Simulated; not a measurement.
# Angle-resolved view of monolayer AsP, part 2 of 3

How far below the vacuum do the levels of monolayer AsP lie, and where along the normal do they sit?

DFT, PBEsol, plane-wave PAW, default files, scalar-relativistic (the session's first sound run).

So far, work function, upper face (eV): step 3 (relaxation) 4.12.

**4. Layer-resolved bands, DOS and potential (continued)**

Shapes are the site's partial DOS without matrix elements, which overweights lines from ligand s bands. The intensity by emission energy less the core level's binding energy, zero at the Fermi level; read off at these points; 7 of 10 lines; values in % of the unpolarised maximum:

| emission energy less the core level's binding energy (eV) | As K-beta valence | As K-beta valence, E along x | As K-beta valence, E along y | As K-beta valence, E along z | As L3-N1 | P K-beta | P K-beta, E along x |
| --- | --- | --- | --- | --- | --- | --- | --- |
| -17.00 | 3.30 | 3.41 | 3.45 | 3.03 | 5.31 | 0.692 | 0.658 |
| -16.50 | 4.09 | 4.20 | 4.29 | 3.77 | 7.80 | 0.907 | 0.842 |
| -16.00 | 5.28 | 5.39 | 5.56 | 4.90 | 13.4 | 1.39 | 1.21 |
| -15.50 | 7.01 | 7.15 | 7.45 | 6.44 | 27.4 | 3.16 | 2.39 |
| -15.00 | 9.09 | 9.46 | 9.83 | 7.97 | 43.0 | 6.25 | 5.31 |
| -14.50 | 11.1 | 11.9 | 12.2 | 9.08 | 50.6 | 8.63 | 7.96 |
| -14.00 | 12.7 | 14.2 | 14.0 | 9.91 | 57.5 | 10.7 | 11.2 |
| -13.50 | 14.0 | 16.2 | 15.1 | 10.7 | 67.9 | 11.6 | 10.8 |
| -13.00 | 15.0 | 17.9 | 15.4 | 11.6 | 88.3 | 15.4 | 14.0 |
| -12.50 | 15.3 | 18.9 | 15.0 | 12.0 | 98.6 | 16.7 | 17.9 |
| -12.00 | 15.0 | 19.0 | 14.1 | 11.9 | 77.9 | 12.0 | 15.6 |
| -11.50 | 14.9 | 18.9 | 14.0 | 11.8 | 58.3 | 9.33 | 14.4 |
| -11.00 | 15.8 | 19.6 | 15.5 | 12.5 | 60.1 | 10.4 | 16.4 |
| -10.50 | 17.9 | 21.4 | 18.4 | 13.9 | 86.6 | 19.9 | 29.1 |
| -10.00 | 20.3 | 24.4 | 21.5 | 15.1 | 90.3 | 24.6 | 19.2 |
| -9.50 | 22.3 | 27.4 | 24.1 | 15.5 | 59.5 | 17.0 | 8.44 |
| -9.00 | 24.0 | 29.1 | 26.8 | 16.1 | 40.7 | 12.5 | 8.15 |
| -8.50 | 25.5 | 29.6 | 29.4 | 17.5 | 35.2 | 12.7 | 10.9 |
| -8.00 | 27.2 | 30.3 | 31.8 | 19.6 | 27.5 | 11.3 | 7.27 |
| -7.50 | 30.8 | 34.0 | 35.5 | 23.0 | 22.4 | 10.4 | 10.4 |
| -7.00 | 38.1 | 42.2 | 43.4 | 28.6 | 22.7 | 17.9 | 18.7 |
| -6.50 | 48.8 | 54.4 | 54.8 | 37.1 | 19.7 | 36.8 | 46.0 |
| -6.00 | 61.1 | 67.7 | 66.5 | 49.2 | 18.5 | 56.0 | 67.3 |
| -5.50 | 73.1 | 78.0 | 77.3 | 63.9 | 20.2 | 71.5 | 66.3 |
| -5.00 | 82.5 | 83.7 | 86.6 | 77.1 | 20.1 | 98.0 | 87.0 |
| -4.62 | 86.7 | 84.6 | 91.1 | 84.3 | 17.8 | 95.8 | 90.8 |
| -4.50 | 87.6 | 84.5 | 91.9 | 86.3 | 17.0 | 91.8 | 92.3 |
| -4.00 | 90.9 | 83.5 | 93.4 | 95.7 | 15.7 | 83.4 | 90.4 |
| -3.50 | 95.3 | 82.0 | 93.9 | 110 | 16.3 | 83.5 | 101 |
| -3.22 | 97.9 | 80.6 | 94.0 | 119 | 16.6 | 79.1 | 95.4 |
| -3.00 | 99.4 | 79.2 | 93.9 | 125 | 18.0 | 83.1 | 87.9 |
| -2.82 | 100.0 | 77.7 | 93.4 | 129 | 19.8 | 88.9 | 83.7 |
| -2.62 | 99.5 | 75.8 | 92.1 | 131 | 21.8 | 96.5 | 85.9 |
| -2.50 | 98.5 | 74.3 | 90.7 | 130 | 22.6 | 99.4 | 90.5 |
| -2.00 | 88.6 | 64.8 | 80.5 | 120 | 20.4 | 78.9 | 70.1 |
| -1.50 | 74.0 | 51.7 | 66.8 | 103 | 17.0 | 70.0 | 39.3 |
| -1.00 | 58.9 | 39.5 | 52.5 | 84.3 | 12.3 | 54.1 | 25.6 |
| -0.50 | 44.0 | 29.0 | 38.8 | 63.9 | 7.32 | 24.4 | 10.6 |
| 0.00 | 31.5 | 20.6 | 27.7 | 45.8 | 4.45 | 12.2 | 5.05 |
| 0.50 | 22.4 | 14.9 | 19.8 | 32.0 | 2.75 | 5.57 | 3.26 |
| 1.00 | 16.4 | 11.3 | 14.7 | 22.9 | 1.93 | 3.47 | 2.36 |

Window up to 4.5 eV. Shell moments, by row:

| element | shell | occupied states an atom | centre of occupied part (eV) | rms width of occupied part (eV) | centre up to the window's top (eV) | rms width up to the window's top (eV) |
| --- | --- | --- | --- | --- | --- | --- |
| As | 4s | 1.777 | -10.32 | 3.638 | -9.277 | 4.888 |
| As | 4p | 3.144 | -4.658 | 3.24 | -1.914 | 4.28 |
| P | 3s | 1.638 | -9.794 | 3.916 | -8.146 | 5.515 |
| P | 3p | 3.308 | -4.859 | 3.313 | -2.258 | 4.451 |

Shapes are the site's partial DOS without matrix elements, which overweights lines from ligand s bands. Emission peaks, by row, the first 40 of 47 rows:

| line | energy (eV) | height (%) |
| --- | --- | --- |
| As K-beta valence | -2.8 | 100 |
| As K-beta valence, E along x | -4.65 | 84.66 |
| As K-beta valence, E along y | -3.2 | 94.01 |
| As K-beta valence, E along z | -2.6 | 130.6 |
| As L3-N1 | -12.6 | 100 |
| As L3-N1 | -10.25 | 95.93 |
| As L3-N1 | -7.15 | 22.86 |
| As L3-N1 | -5.25 | 20.62 |
| As L3-N1 | -2.35 | 22.92 |
| P K-beta | -12.7 | 17.98 |
| P K-beta | -10.15 | 25.44 |
| P K-beta | -8.25 | 13.14 |
| P K-beta | -4.85 | 99.75 |
| P K-beta | -3.7 | 86.01 |
| P K-beta | -2.45 | 100 |
| P K-beta | -1.5 | 70.25 |
| P K-beta, E along x | -13.85 | 12.03 |
| P K-beta, E along x | -12.65 | 18.4 |
| P K-beta, E along x | -10.4 | 31.48 |
| P K-beta, E along x | -8.6 | 11.44 |
| P K-beta, E along x | -5.8 | 72.21 |
| P K-beta, E along x | -4.4 | 93.05 |
| P K-beta, E along x | -3.45 | 101.6 |
| P K-beta, E along x | -2.35 | 94.23 |
| P K-beta, E along y | -12.85 | 17.5 |
| P K-beta, E along y | -9.9 | 28.48 |
| P K-beta, E along y | -8.2 | 14.42 |
| P K-beta, E along y | -4.95 | 89.72 |
| P K-beta, E along y | -3.6 | 85.56 |
| P K-beta, E along y | -2.6 | 115 |
| P K-beta, E along y | -1.5 | 85.08 |
| P K-beta, E along z | -14.6 | 9.401 |
| P K-beta, E along z | -13.85 | 11.04 |
| P K-beta, E along z | -12.7 | 18.6 |
| P K-beta, E along z | -9.9 | 26.96 |
| P K-beta, E along z | -8.25 | 16.8 |
| P K-beta, E along z | -4.8 | 121.4 |
| P K-beta, E along z | -2.45 | 95.23 |
| P K-beta, E along z | -1.35 | 88.16 |
| P L2,3 | -14.6 | 57.71 |

Recipe: projected DOS times atomic cross section and asymmetry factor (unpolarised light, 60° from the beam), occupied states only, Fermi edge at 77 K, a Lorentzian width of 0.05 eV growing by 0 eV per eV of binding energy, and a resolution of 0.6 eV. Each atom is damped by exp[−depth/(λ cos θ)], θ = 0° from the normal, λ from the universal curve. Curves are cut 10 eV under the photon energy, above any shell that the free atom's threshold puts out of reach, or at the lower edge of the window: 11.2 eV at 21.2 eV, 17.2 eV at 150 eV, 17.2 eV at 1486.7 eV and 17.2 eV at 5414.7 eV. Matrix elements of the solid and inelastic losses aren't modelled, nor non-dipole terms, which matter above 3 keV.

Share of each shell in the spectrum's area (%), by photon energy:

| shell | 21.2 eV | 150 eV | 1486.7 eV | 5414.7 eV |
| --- | --- | --- | --- | --- |
| As 4s | 0.1 | 16.5 | 32.7 | 51.8 |
| As 4p | 74.6 | 13.7 | 32.5 | 23.2 |
| P 3s | 1.4 | 24.0 | 24.7 | 22.3 |
| P 3p | 23.9 | 45.8 | 10.1 | 2.7 |

Cross sections used, in Mb an electron:

| shell | 21.2 eV | 150 eV | 1486.7 eV | 5414.7 eV |
| --- | --- | --- | --- | --- |
| As 4s | 0.0061 | 0.034 | 9.1e-4 | 6.7e-5 |
| As 4p | 1.3 | 0.017 | 5.2e-4 | 1.8e-5 |
| P 3s | 0.075 | 0.054 | 7.5e-4 | 3.1e-5 |
| P 3p | 0.40 | 0.052 | 1.6e-4 | 2.0e-6 |

Regions along c: top from 10.4 to 13.9 Å, middle from 7.3 to 10.1 Å.

States with weight above 0.08 nearest the zero at X of the zone, within the window kept, -7.9 to 4.8 eV (levels that the program groups as degenerate share a row):

| E (eV) | weight, total | weight, top | weight, middle |
| --- | --- | --- | --- |
| -3.04 | 1.00 | 0.06 | 0.77 |
| -2.86 | 1.00 | 0.21 | 0.49 |
| -2.59 | 1.00 | 0.10 | 0.68 |
| -1.96 | 1.00 | 0.16 | 0.54 |
| 0.91 | 1.00 | 0.09 | 0.68 |
| 0.92 | 1.00 | 0.10 | 0.67 |
| 0.99 | 1.00 | 0.11 | 0.65 |
| 1.08 | 1.00 | 0.13 | 0.60 |
| 2.21 | 1.00 | 0.27 | 0.42 |
| 2.77 | 1.00 | 0.27 | 0.42 |

States with weight above 0.08 nearest the zero at Γ of the zone, within the window kept, -7.9 to 4.8 eV (levels that the program groups as degenerate share a row):

| E (eV) | weight, total | weight, top | weight, middle |
| --- | --- | --- | --- |
| -4.08 | 1.00 | 0.05 | 0.80 |
| -2.59 | 1.00 | 0.13 | 0.59 |
| -2.15 | 1.00 | 0.09 | 0.67 |
| -0.36 | 1.00 | 0.24 | 0.39 |
| -0.08 | 1.00 | 0.28 | 0.40 |
| 1.16 | 1.00 | 0.07 | 0.76 |
| 2.31 | 1.00 | 0.09 | 0.69 |
| 3.33 | 1.00 | 0.06 | 0.79 |
| 3.57 | 1.00 | 0.28 | 0.05 |
| 4.07 | 1.00 | 0.28 | 0.10 |

States with weight above 0.08 nearest the zero at Y of the zone, within the window kept, -7.9 to 4.8 eV (levels that the program groups as degenerate share a row):

| E (eV) | weight, total | weight, top | weight, middle |
| --- | --- | --- | --- |
| -2.93 | 1.00 | 0.05 | 0.79 |
| -2.45 | 1.00 | 0.07 | 0.74 |
| -1.15 | 1.00 | 0.04 | 0.83 |
| -0.69 | 1.00 | 0.11 | 0.69 |
| 1.08 | 1.00 | 0.17 | 0.55 |
| 1.65 | 1.00 | 0.16 | 0.52 |
| 1.92 | 1.00 | 0.09 | 0.68 |
| 2.09 | 1.00 | 0.08 | 0.71 |
| 2.62 | 1.00 | 0.22 | 0.48 |
| 2.77 | 1.00 | 0.27 | 0.41 |

States with weight above 0.08 nearest the zero at S of the zone, within the window kept, -7.9 to 4.8 eV (levels that the program groups as degenerate share a row):

| E (eV) | weight, total | weight, top | weight, middle |
| --- | --- | --- | --- |
| -6.22 | 1.00 | 0.09 | 0.70 |
| -6.00 | 1.00 | 0.09 | 0.70 |
| -5.33 | 1.00 | 0.11 | 0.64 |
| -5.01 | 1.00 | 0.10 | 0.65 |
| -2.47 | 1.00 | 0.20 | 0.42 |
| -2.17 | 1.00 | 0.25 | 0.39 |
| 1.82 | 1.00 | 0.24 | 0.44 |
| 2.33 | 1.00 | 0.23 | 0.46 |
| 4.33 | 1.00 | 0.21 | 0.53 |
| 4.51 | 1.00 | 0.22 | 0.50 |

The largest force component on a free atom is 0.013 eV/Å, so the atoms are at rest for these settings too. At the Fermi level the DOS is 0.70 states/eV a cell, and on the broadened curves As 4p holds 46 % of the total there.

**5. With spin–orbit coupling**

This step: DFT, PBEsol, plane-wave PAW, default files, with spin-orbit coupling.

Spin–orbit coupling splits and shifts levels of heavy atoms, so the bands are solved again with spinors.

input.yaml reads:

```yaml
crystal:
  lattice:
    - [3.5196375436, 0.0, 0.0]
    - [0.0, 4.1337274079, 0.0]
    - [0.0, 0.0, 17.3861444872]
  atoms:
    - { symbol: As, position: [0.0, 0.3812974258, 0.5700008136] }
    - { symbol: P, position: [0.5, -0.0007504212, 0.56208692] }
    - { symbol: P, position: [0.5, 0.9036554827, 0.43791308] }
    - { symbol: As, position: [0.0, 0.5216076357, 0.4299991864] }
kpoints:
  mp_grid: { grid: [8, 6, 1] }
  band_path:
    path:
      - [0.5, 0.0, 0.0]
      - [0.0, 0.0, 0.0]
      - [0.0, 0.5, 0.0]
      - [0.5, 0.5, 0.0]
      - [0.5, 0.0, 0.0]
    npoints: 15
scf:
  occupations: { method: fermi_dirac, width: 0.02 }
  n_extra_bands: 16
hamiltonian:
  xc: pbesol
  pseudopotentials: { kind: paw_fr }
output:
  forces: true
  write_potential: true
  volumetric_format: []
  fatbands: true
magnetization:
  noncollinear: true
  spin_orbit: true
```

Launch:

```
$ dft run input.yaml --threads 2 --pin off --max-ram 4096MiB --backend cpu --events-out ev --progress --plain --runs-dir out
```

Run time: 2.3 min. Hardware: 2 threads of Arm Neoverse V2, shared host; peak memory 1.2 GiB.

Numbers from this step:

* free energy: -11105.8911 eV
* energy at zero smearing: -11105.8904 eV
* smearing term TS: 0.001347 eV
* Fermi energy: 0.1630 eV
* work function, upper face: 4.097 eV
* work function, lower face: 4.097 eV

The electronic bands at the labelled points (eV, zero at the Fermi level; # counts the bands kept):

| point | #7 | #8 | #9 | #10 | #11 | #12 | #13 | #14 |
| --- | --- | --- | --- | --- | --- | --- | --- | --- |
| X | -2.60 | -2.60 | -1.96 | -1.96 | 0.91 | 0.91 | 0.92 | 0.92 |
| 0.53 of the way | -2.20 | -2.20 | -1.05 | -1.05 | 0.49 | 0.49 | 1.26 | 1.26 |
| Γ | -2.14 | -2.14 | -0.36 | -0.36 | -0.08 | -0.08 | 1.16 | 1.16 |
| 0.47 of the way | -1.70 | -1.70 | -0.85 | -0.85 | 0.69 | 0.69 | 1.47 | 1.47 |
| Y | -1.14 | -1.14 | -0.69 | -0.69 | 1.08 | 1.08 | 1.62 | 1.62 |
| 0.53 of the way | -2.36 | -2.36 | -2.19 | -2.19 | 2.10 | 2.10 | 2.77 | 2.77 |
| S | -2.47 | -2.47 | -2.16 | -2.16 | 1.81 | 1.81 | 2.34 | 2.34 |
| 0.53 of the way | -2.32 | -2.32 | -2.20 | -2.20 | 1.71 | 1.71 | 1.86 | 1.86 |
| X | -2.60 | -2.60 | -1.96 | -1.96 | 0.91 | 0.91 | 0.92 | 0.92 |

Side by side:

| quantity | this run | base run | difference |
| --- | --- | --- | --- |
| work function, upper face (eV) | 4.0974 | 4.0964 | 0.00100 |
| work function, lower face (eV) | 4.0974 | 4.0964 | 0.00100 |

Of the bands kept, 4 cross the Fermi level on this path (spinor bands, one electron each).

**6. With r²SCAN**

This step: DFT, r2SCAN, plane-wave PAW, default files, scalar-relativistic.

The run is repeated with r²SCAN on the same cell, to see how much the levels hang on the functional.

input.yaml reads:

```yaml
crystal:
  lattice:
    - [3.5196375436, 0.0, 0.0]
    - [0.0, 4.1337274079, 0.0]
    - [0.0, 0.0, 17.3861444872]
  atoms:
    - { symbol: As, position: [0.0, 0.3812974258, 0.5700008136] }
    - { symbol: P, position: [0.5, -0.0007504212, 0.56208692] }
    - { symbol: P, position: [0.5, 0.9036554827, 0.43791308] }
    - { symbol: As, position: [0.0, 0.5216076357, 0.4299991864] }
kpoints:
  mp_grid: { grid: [8, 6, 1] }
scf:
  occupations: { method: fermi_dirac, width: 0.02 }
  n_extra_bands: 8
hamiltonian:
  xc: r2scan
  pseudopotentials: { kind: paw }
output:
  forces: true
  write_potential: true
  volumetric_format: []
  eigenstates:
    kpoints:
      - [0.5, 0.0, 0.0]
      - [0.45833333, 0.0, 0.0]
      - [0.41666667, 0.0, 0.0]
      - [0.375, 0.0, 0.0]
      - [0.33333333, 0.0, 0.0]
      - [0.29166667, 0.0, 0.0]
      # [... 40 more points ...]
      - [0.5, 0.08333333, 0.0]
      - [0.5, 0.04166667, 0.0]
    e_range: [-8.0, 6.0]
    unfold:
      supercell_matrix: [[1, 0, 0], [0, 1, 0], [0, 0, 1]]
      layers:
        axis: 3
        edges: [0.20131, 0.402619, 0.416999, 0.583001, 0.597381, 0.79869]
```

Elapsed: 22 s, on 2 threads; peak memory 0.98 GiB; 44 s of CPU time.

This step gave:

- free energy: -11247.0040 eV
- energy at zero smearing: -11247.0033 eV
- smearing term TS: 0.001332 eV
- Fermi energy: 0.1513 eV
- work function, upper face: 4.113 eV
- work function, lower face: 4.113 eV

A(k,E), total over k along the path and E. Zero: Fermi level.

Ten even steps from '_' (0.02 eV⁻¹) to '@' (3.24 eV⁻¹), each cell a mean:
```
--..==::--++**::::==::..==******==****==--::::::::++==##++==
==--++::::------====****====****++**==------======**++++##==
--%%----::::--::::--**====**%%##++==::..::----------**::++==
@@****--::__..----::::==++++++++++..________________--==--%%
%%++==**::____......::==++==----::____________________++##%%
..----::----....::--::....::..________________________..::..
________..::====--..__..----......__________________________
________..--====--..__--....--====__________________________
______::--::......----..____--====--________________________
..::----..________::++....::::....==::________________......
====----::....::--++==++++==..____::++....::::::::::--++++==
++**##********++++--::--++====::____--##************++====++
%%==::..::::::::..____::==++++++....::::::..............--##
====..______________::====++++**##==----..__________::++**==
======::..__..::::--**--::..--==##++==--::________::++======
::::==**++====----++::....----::==--..--==..__..--++------::
----::::==++++++++::::----..____..==..__--++--++++::::==----
__..--------++++====--..__________::--__..--**==::--++--..__
______..--**++==--..________________==::..--++++****::______
________::::....::::________________..******++++--..________
________::________..::________________..::....______________
______....__________::..____________________________________
```
Columns: k along the path (Å⁻¹) from 0 to 3.31 (not evenly spaced); rows upwards: E (eV) from -7.7 to 3.12.

Peaks of A(k,E) at the labelled points: for each region the eleven nearest the zero at most, each over 6 % of that point's highest, and the highest may be left out; weight and spread sum the levels within three half widths or 0.3 eV, so near peaks share levels. Peaks of the spectral function, the first 40 of 90 rows:

| point | weight on | E (eV) | A (1/eV) | weight near the peak | rms spread of levels (eV) |
| --- | --- | --- | --- | --- | --- |
| X | total | -4.94 | 1.724 | 1 | 0 |
| X | total | -3.96 | 1.905 | 1 | 0 |
| X | total | -2.96 | 3.121 | 3 | 0.192 |
| X | total | -2.04 | 1.869 | 1 | 0 |
| X | total | 1.2 | 5.7 | 4 | 0.082 |
| X | total | 2.38 | 1.928 | 1 | 0 |
| X | total | 3.02 | 1.818 | 1 | 0 |
| X | top | -4.94 | 0.206 | 0.12 | 0 |
| X | top | -3.96 | 0.192 | 0.098 | 0 |
| X | top | -2.96 | 0.467 | 0.371 | 0.153 |
| X | top | -2.04 | 0.287 | 0.159 | 0 |
| X | top | 1.2 | 0.597 | 0.418 | 0.085 |
| X | top | 2.38 | 0.483 | 0.267 | 0 |
| X | top | 3.02 | 0.467 | 0.264 | 0 |
| X | middle | -4.94 | 1.112 | 0.643 | 0 |
| X | middle | -3.96 | 1.334 | 0.709 | 0 |
| X | middle | -3.2 | 1.839 | 1.939 | 0.203 |
| X | middle | -2.94 | 1.862 | 1.939 | 0.203 |
| X | middle | -2.04 | 1.034 | 0.538 | 0 |
| X | middle | 1.2 | 3.732 | 2.611 | 0.08 |
| X | middle | 2.38 | 0.872 | 0.431 | 0 |
| X | middle | 3.02 | 0.787 | 0.421 | 0 |
| Γ | total | -4.34 | 1.807 | 1 | 0 |
| Γ | total | -2.7 | 2.005 | 2 | 0.198 |
| Γ | total | -2.34 | 2.001 | 2 | 0.198 |
| Γ | total | -0.42 | 1.939 | 2 | 0.225 |
| Γ | total | 0 | 1.946 | 2 | 0.225 |
| Γ | total | 1.48 | 1.747 | 1 | 0 |
| Γ | total | 2.56 | 1.808 | 1 | 0 |
| Γ | top | -5.32 | 0.36 | 0.231 | 0.07 |
| Γ | top | -4.36 | 0.109 | 0.052 | 0 |
| Γ | top | -2.72 | 0.251 | 0.22 | 0.194 |
| Γ | top | -2.36 | 0.197 | 0.22 | 0.194 |
| Γ | top | -0.42 | 0.464 | 0.516 | 0.224 |
| Γ | top | 0 | 0.515 | 0.516 | 0.224 |
| Γ | top | 1.48 | 0.136 | 0.07 | 0 |
| Γ | top | 2.56 | 0.176 | 0.092 | 0 |
| Γ | middle | -5.26 | 1.911 | 1.274 | 0.073 |
| Γ | middle | -4.34 | 1.398 | 0.795 | 0 |
| Γ | middle | -2.7 | 1.211 | 1.262 | 0.198 |

From the Fermi level. The planar mean, electrostatic potential by z:

| z (Å) | planar mean, electrostatic potential (eV) |
| --- | --- |
| 0 | 4.11 |
| 1 | 4.11 |
| 2 | 4.11 |
| 3 | 4.11 |
| 4 | 4.11 |
| 5 | 4.08 |
| 6 | 3.47 |
| 7 | -5.26 |
| 8 | -8.83 |
| 9 | -2.31 |
| 10 | -9.36 |
| 11 | 2.05 |
| 12 | 4.01 |
| 13 | 4.11 |
| 14 | 4.11 |
| 15 | 4.11 |
| 16 | 4.11 |
| 17 | 4.11 |

Levels are drawn here with a half width of 0.2 eV, so heights of A(k,E) don't compare between steps with other widths.

The two runs compared:

| quantity | this run | base run | difference |
| --- | --- | --- | --- |
| work function, upper face (eV) | 4.1128 | 4.0964 | 0.0164 |
| work function, lower face (eV) | 4.1128 | 4.0964 | 0.0164 |

(Continued in part 3 of 3.)

[Logs are printed without paths, hosts, clocks, repeated set-up lines and the standing remarks that a program may print on its own settings, such as how far it seeks lower states.]

[Hosts, paths, dates, database ids (printed as entryN), source tags and the programs' standing remarks are cut or masked in the printed files.]

[Maps of the electrostatic potential energy from the program leave out the sawtooth potential of an applied field or a dipole correction, so their vacuum need not be flat; work functions include it.]
